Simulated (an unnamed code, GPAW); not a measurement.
**MgNiTe2 (model structure): plasmons and their dispersion**

Aim: the loss function of MgNiTe2 (model structure) against energy and momentum transfer, as electron energy-loss or inelastic X-ray scattering sees it. The structure is a model built here, which may or may not match a known phase. It was built so: 1 of the 2 Ni atoms of the cell replaced by Mg in the P6_3/mmc structure of NiTe. The cell is first relaxed with the unnamed code.

Main program and level: GPAW 26.7.0; DFT, PBE, plane-wave PAW (GPAW data sets), scalar-relativistic, RPA, finite momentum transfer.

### 1. Set-up

The structure is trigonal, space group P-3m1 (No. 164). The conventional cell has a = 4.073 Å, b = 4.073 Å, c = 5.510 Å, α = 90.00°, β = 90.00°, γ = 120.00°. Nearest to Te lie 3 Mg at 2.73 Å and 3 Ni at 2.73 Å. Ni has 6 Te at 2.73 Å and 2 Mg at 2.76 Å nearest. Nearest to Mg lie 6 Te at 2.73 Å and 2 Ni at 2.76 Å. 1 of the 2 Ni atoms of the cell replaced by Mg in the P6_3/mmc structure of NiTe. Farther neighbours and most contacts between anions are not listed.

Structure file:

```cif
data_structure
_symmetry_space_group_name_H-M 'P 1'
_symmetry_Int_Tables_number 1
_cell_length_a 4.0725
_cell_length_b 4.0725
_cell_length_c 5.5103
_cell_angle_alpha 90.000
_cell_angle_beta 90.000
_cell_angle_gamma 120.000
_cell_volume 79.15
loop_
_atom_site_label
_atom_site_type_symbol
_atom_site_fract_x
_atom_site_fract_y
_atom_site_fract_z
_atom_site_occupancy
Te1 Te 0.66667 0.33333 0.75000 1
Te2 Te 0.33333 0.66667 0.25000 1
Ni3 Ni 0.00000 0.00000 0.00000 1
Mg4 Mg 0.00000 0.00000 0.50000 1
```

### 2. Relaxation

The structure was built or cut out here, so it is relaxed before any spectrum is computed.

This step: DFT, PBE, plane-wave PAW, default files, scalar-relativistic, relaxation (unnamed code).

Contents of input.yaml:

```yaml
crystal:
  lattice:
    - [4.0725383614, 0.0, 0.0]
    - [-2.0362691807, 3.5269216788, 0.0]
    - [0.0, 0.0, 5.51032863]
  atoms:
    - { symbol: Te, position: [0.6666666667, 0.3333333333, 0.75] }
    - { symbol: Te, position: [0.3333333333, 0.6666666667, 0.25] }
    - { symbol: Ni, position: [0.0, 0.0, 0.0], spin: 1.0 }
    - { symbol: Mg, position: [0.0, 0.0, 0.5] }
magnetization:
  spin_polarized: true
kpoints:
  mp_grid: { grid: [6, 6, 4] }
scf:
  occupations: { method: fermi_dirac, width: 0.05 }
hamiltonian:
  xc: pbe
output:
  forces: true
  stress: true
  write_density: true
  write_potential: true
  elf: true
  volumetric_format: npy
relax:
  f_tol: 0.02
  max_steps: 50
  cell: {}
```

The run is started by

```sh
> dft run input.yaml --threads 1 --pin off --max-ram 4096MiB --backend cpu --events-out ev --progress --plain --runs-dir out
```

Numbers of over 12 decimals in the logs are rounded to 6 here.

Log:

```text
Engine: dft, x86_64-unknown-linux-gnu
Pseudopotentials: kind: paw
Pseudopotential: Te, paw, valence charge 16, recommended cutoff 420 eV (normal), Te.paw
Pseudopotential: Ni, paw, valence charge 18, recommended cutoff 420 eV (normal), Ni.paw
Pseudopotential: Mg, paw, valence charge 10, recommended cutoff 420 eV (normal), Mg.paw
Functional definition: PBE
[...]
cell:  # Å, volume = 90.2691 Å³
    - [4.092342, 0, 7.0150742354048e-17]
    - [-2.046171, 3.544072, -3.5075371177023996e-17]
    - [9.491712777374955e-17, 0, 6.223931]
  atoms:
    - { symbol: Te, position: [0.666667, 0.333333, 0.784750] }
    - { symbol: Te, position: [0.333333, 0.666667, 0.215250] }
    - { symbol: Ni, position: [0, 0, 0] }
    - { symbol: Mg, position: [0.0, 0, 0.5] }
[key lines of the parts left out:]
SCF converged after 7 iterations
Magnetization: -0.0000 μB (30.0000 up, 30.0000 down)
Free energy (F): -21724.777495 eV
Fermi energy:    10.785509 eV
P = ⅓ Tr σ = -0.0038 GPa (-0.038 kbar)
```

Wall time 80 s (1 thread of Intel Xeon 6975P-C (Granite Rapids), shared host); peak memory 0.53 GiB.

The steps of the relaxation:

```
step  energy less that of the first step (eV)  largest force component (eV/Å)  pressure (GPa)  volume (Å³)
   1                                   0.0000                          1.5417           10.63        79.15
   2                                  -0.4942                          0.3166            2.27        87.36
   3                                  -0.5336                          0.2138           -1.56        92.18
   4                                  -0.5547                          0.0563           -0.48        90.71
   5                                  -0.5668                          0.0535            0.25        89.80
   6                                  -0.5697                          0.0043            0.06        89.95
   7                                  -0.5698                          0.0006            0.00        90.04
  8*                                  -0.5756                          0.0001            0.13        90.04
   9                                  -0.5763                          0.0191           -0.02        90.32
  10                                  -0.5764                          0.0028            0.00        90.27
 11*                                  -0.5764                          0.0028            0.00        90.27
```

Relaxation steps marked * repeat the geometry before them on a plane-wave basis chosen anew for their cell, so energy and pressure can jump there.

Forces are held to the 12 operations that the run works with; a distortion that breaks them can't arise in this run.

```
     cell as run  before  after   change
           a (Å)   4.073  4.092   +0.5 %
           b (Å)   4.073  4.092   +0.5 %
           c (Å)   5.510  6.224  +13.0 %
volume (Å³/atom)   19.79  22.57  +14.1 %
```

The atoms that moved most (Å, as changes of fractional coordinates times the final cell):

```
atom     dx     dy      dz  length
 Te1  0.000  0.000   0.216   0.216
 Te2  0.000  0.000  -0.216   0.216
```

The relaxed structure:

```cif
data_structure
_symmetry_space_group_name_H-M 'P 1'
_symmetry_Int_Tables_number 1
_cell_length_a 4.0923
_cell_length_b 4.0923
_cell_length_c 6.2239
_cell_angle_alpha 90.000
_cell_angle_beta 90.000
_cell_angle_gamma 120.000
_cell_volume 90.27
loop_
_atom_site_label
_atom_site_type_symbol
_atom_site_fract_x
_atom_site_fract_y
_atom_site_fract_z
_atom_site_occupancy
Te1 Te 0.66667 0.33333 0.78475 1
Te2 Te 0.33333 0.66667 0.21525 1
Ni3 Ni 0.00000 0.00000 0.00000 1
Mg4 Mg 0.00000 0.00000 0.50000 1
```

The relaxation ends with a largest force component of 0.0028 eV/Å and a pressure of 0.00 GPa. The starting moments have collapsed: the run ends non-magnetic.

### 3. Ground state

First the ground state: is it a metal or has it a gap?

This step: DFT, PBE, plane-wave PAW (GPAW data sets), scalar-relativistic, ground state (GPAW 26.7.0).

Contents of gs.py:

```python
from ase import Atoms
from ase.dft.bandgap import bandgap
from gpaw import GPAW, PW, FermiDirac

atoms = Atoms(['Te', 'Te', 'Ni', 'Mg'],
              cell=[[4.092342286398, 0.000000000000, 0.000000000000],
                    [-2.046171143199, 3.544072381002, 0.000000000000],
                    [0.000000000000, 0.000000000000, 6.223930602100]],
              scaled_positions=[[0.666666666667, 0.333333333333, 0.784750408300],
                                [0.333333333333, 0.666666666667, 0.215249591700],
                                [0.000000000000, 0.000000000000, 1.000000000000],
                                [0.000000000000, 0.000000000000, 0.500000000000]],
              pbc=[True, True, True])
atoms.set_initial_magnetic_moments([0.0, 0.0, 1.0, 0.0])
atoms.calc = GPAW(mode=PW(500), xc='PBE', kpts={'size': (6, 6, 4), 'gamma': True},
                  occupations=FermiDirac(0.05), maxiter=150, txt='gs.txt')
print('energy (eV)', atoms.get_potential_energy())
print('Fermi level (eV)', atoms.calc.get_fermi_level())
print('valence electrons', atoms.calc.get_number_of_electrons())
print('gap (eV)', bandgap(atoms.calc, output=None)[0])
print('direct gap (eV)', bandgap(atoms.calc, direct=True, output=None)[0])
print('moments', atoms.get_magnetic_moments().round(3).tolist())
atoms.calc.write('gs.gpw')
```

The run is started by

```sh
> OMP_NUM_THREADS=1 python gs.py
```

Log:

```text
__  _  _
 | _ |_)|_||  |
 |__||  | ||/\| - 26.7.0

Versions:
  Python: 3.12.14
  ASE:    3.29.0
  Numpy:  2.5.5
  Scipy:  1.18.1
  Libxc:  7.0.0

Input parameters:
  mode=PW(ecut=500.0),
  kpts=MonkhorstPack(size=(6, 6, 4), gamma=True),
  maxiter=150,
  occupations=Occupations(name='fermi-dirac', width=0.05, fixmagmom=False),
  xc=XC(name='PBE')

Diagonalizing LCAO Hamiltonian
Converting LCAO to pw mode

       Ni
[...]
|         25 |        13.388 |     0.000 |        13.388 |     0.000 |
|        ... |               |           |               |           |
|         27 |        13.927 |     0.000 |        13.927 |     0.000 |

No gap
No difference between direct/indirect transitions

--- standard output ---
energy (eV) -16.634033
Fermi level (eV) 6.826322
valence electrons 38.0
gap (eV) 0.0
direct gap (eV) 0.0
moments [0.0, 0.0, 0.0, -0.0]
[key lines of the parts left out:]
Converged in 15 steps
Free energy:     -16.646525
dipole moment: (-7.039655, -12.193040, 12.462061)  # |e|*Ang
```

This step gave:

- energy: -16.63 eV
- Fermi energy: 6.826 eV
- electrons: 38

There are states at the Fermi level within the smearing, so the occupations stay smeared.

### 4. Bands for the response

At the fixed density, many empty bands are solved on the mesh of the response, since the spectrum sums over them.

This step: DFT, PBE, plane-wave PAW (GPAW data sets), scalar-relativistic, bands at fixed density (GPAW 26.7.0).

Contents of nscf.py:

```python
from ase.dft.bandgap import bandgap
from gpaw import GPAW, FermiDirac

calc = GPAW('gs.gpw').fixed_density(kpts={'size': (12, 12, 6), 'gamma': True}, nbands=68, convergence={'bands': 62},
                                    occupations=FermiDirac(0.05), txt='nscf.txt')
print('gap (eV)', bandgap(calc, output=None)[0])
print('direct gap (eV)', bandgap(calc, direct=True, output=None)[0])
print('top band over the Fermi level (eV)', min(calc.get_eigenvalues(kpt=k)[61] for k in range(len(calc.get_ibz_k_points()))) - calc.get_fermi_level())
calc.write('full.gpw', mode='all')
```

The run is started by

```sh
> OMP_NUM_THREADS=1 python nscf.py
```

Log:

```text
Diagonalizing LCAO Hamiltonian
Converting LCAO to pw mode
convergence criteria:
- Maximum integral of absolute [eigenst]ate change: 4e-08 eV^2 / valence electron
maximum number of iterations: 150

SCF iterations
|iter     |      energy | eigst |  dens |  magmom |
|iter:   1||             | +3.50 |       |  +0.0000|
|iter:   2||             | +2.41 |       |  +0.0000|
|iter:   3||             | +1.41 |       |  +0.0000|
[...]
|iter:  21||             | -7.06 |       |  +0.0000|
|iter:  22||             | -7.34 |       |  +0.0000|
|iter:  23||             | -7.59c|       |  +0.0000|
SCF steps: 23
  __  _  _
 | _ |_)|_||  |
 |__||  | ||/\| - 26.7.0

Versions:
  Python: 3.12.14
  ASE:    3.29.0
  Numpy:  2.5.5
  Scipy:  1.18.1
  Libxc:  7.0.0

Input parameters:
  mode=PW(ecut=500.0),
  convergence={'bands': 62},
  gpts=array([24, 24, 35]),
  kpts=MonkhorstPack(size=(12, 12, 6), gamma=True),
  maxiter=150,
  nbands=68,
  occupations=Occupations(name='fermi-dirac', width=0.05, fixmagmom=False),
  parallel={},
  xc=XC(name='PBE')

--- standard output ---
gap (eV) 0.0
direct gap (eV) 0.0
top band over the Fermi level (eV) 26.029479
```

### 5. Loss at finite momentum

At finite momentum transfer the loss function −Im 1/ε shows plasmons and single-particle transitions.

This step: DFT, PBE, plane-wave PAW (GPAW data sets), scalar-relativistic, RPA, finite momentum transfer (GPAW 26.7.0).

Contents of eels.py:

```python
import numpy as np
from gpaw.response.df import DielectricFunction

df = DielectricFunction('full.gpw', frequencies={'type': 'nonlinear', 'domega0': 0.03, 'omega2': 8},
                        ecut=80,
                        eta=0.1,
                        nbands=62,
                        txt='df.txt')
for i, q_c in enumerate([[0.0000000000, 0.0833333333, 0.0000000000], [0.0000000000, 0.1666666667, 0.0000000000], [0.0000000000, 0.3333333333, 0.0000000000], [0.0000000000, 0.5000000000, 0.0000000000]]):
    df.get_eels_spectrum(xc='RPA', q_c=np.array(q_c), filename=f'eels_{i}.csv')
```

The run is started by

```sh
> OMP_NUM_THREADS=1 python eels.py
```

Log:

```text
Using integrator: PointIntegrator
NonLinearFrequencyDescriptor(from 0.000 to 106.549 eV, 546 points)
Nonperiodic BCs:  [False False False]
Using integrator: PointIntegrator
NonLinearFrequencyDescriptor(from 0.000 to 106.549 eV, 546 points)
Nonperiodic BCs:  [False False False]
Using integrator: PointIntegrator

Calculating chi0 body with:
    Ground state adapter containing:
    Number of spins: 2
    Number of kpoints: 864
    Number of irreducible kpoints: 100
    Number of completely occupied states: 17
    Number of partially occupied states: 20

    Linear response parametrization:
    q_c: [0.0, 0.0833333333, 0.0]
    Number of frequency points: 546
    Planewave cutoff: 80.0
    Number of bands: 62
    Number of planewaves: 141
    Broadening (eta): 0.1

Integrating chi0 body.

Symmetries of q_c:
    Direct symmetries (Uq -> q): 2
    Indirect symmetries (TUq -> q): 0
In total 2 allowed symmetries.

468 groups of equivalent kpoints. 45.833333% reduction.

Integral kind: spectral function
```

Numbers from this step:

```
centre of weight of the strongest loss peak in the window : 17.67 eV
```

The momentum lies along (0.00, 1.00, 0.00); shown as far as the bands summed reach, 26 eV; sum at mesh points, not converged in k. Table of loss function −Im 1/ε(q,E) by energy loss; read off at these points:

```
energy loss (eV)  q = 0.15 Å⁻¹  q = 0.30 Å⁻¹  q = 0.59 Å⁻¹  q = 0.89 Å⁻¹
             0.0             0             0             0             0
             1.0        0.0227        0.0286        0.0338        0.0207
             2.0        0.0885        0.0774        0.0452        0.0306
             3.0         0.125         0.102        0.0851        0.0640
             4.0         0.114         0.117        0.0986        0.0908
             5.0         0.139         0.133         0.121         0.110
             6.0         0.139         0.136         0.152         0.146
             7.0         0.149         0.154         0.155         0.158
             8.0         0.196         0.183         0.182         0.183
             9.0         0.255         0.237         0.228         0.216
            10.0         0.317         0.309         0.295         0.284
            11.0         0.485         0.450         0.385         0.328
            12.0         0.592         0.559         0.460         0.373
            13.0         0.780         0.708         0.620         0.505
            14.0          1.05          1.03         0.774         0.544
            15.0          1.52          1.48          1.12         0.757
            16.0          2.18          2.01          1.54         0.918
            17.0          2.65          2.44          1.79          1.12
            17.4          2.78          2.59          1.97          1.23
            17.5          2.78          2.59          2.01          1.25
            18.0          2.55          2.38          2.07          1.44
            19.0          2.32          2.20          2.14          1.64
            19.4          2.14          2.12          2.14          1.82
            20.0          1.78          1.85          2.07          1.93
            20.2          1.71          1.78          2.01          1.98
            21.0          1.42          1.49          1.64          1.78
            22.0          1.05          1.07          1.21          1.45
            23.0         0.828         0.906          1.02          1.17
            24.0         0.712         0.749         0.860          1.02
            25.0         0.602         0.627         0.729         0.940
```

The loss function −Im 1/ε(q,E) (q = 0.15 Å⁻¹) has its highest peak at 17.5 eV.

### 6. What came out

```json
{
 "centre of weight of the strongest loss peak in the window (loss at finite momentum, q = 0.15 per Å)": "17.7 eV"
}
```

What this shows: At q = 0.15 Å⁻¹ the loss function has distinct maxima near 17.5 eV and 19.0 eV. Loss at finite momentum: the centre of weight of the main loss peak, taken over the points above half height, moves from 17.7 eV at q = 0.15 Å⁻¹ to 20.1 eV at 0.89 Å⁻¹. Heights and fine structure depend on the k-mesh and the broadening typed. Spin-orbit coupling is left out although heavy atoms are present. The window ends at 26 eV, and stronger loss can lie above it. 

[Machine, clock and banner lines and Python warnings are left out of the logs.]

[Logs are printed without paths, hosts, clocks, repeated set-up lines and the standing remarks that a program may print on its own settings, such as how far it seeks lower states.]

[Hosts, paths, dates, database ids (printed as entryN), source tags and the programs' standing remarks are cut or masked in the printed files.]
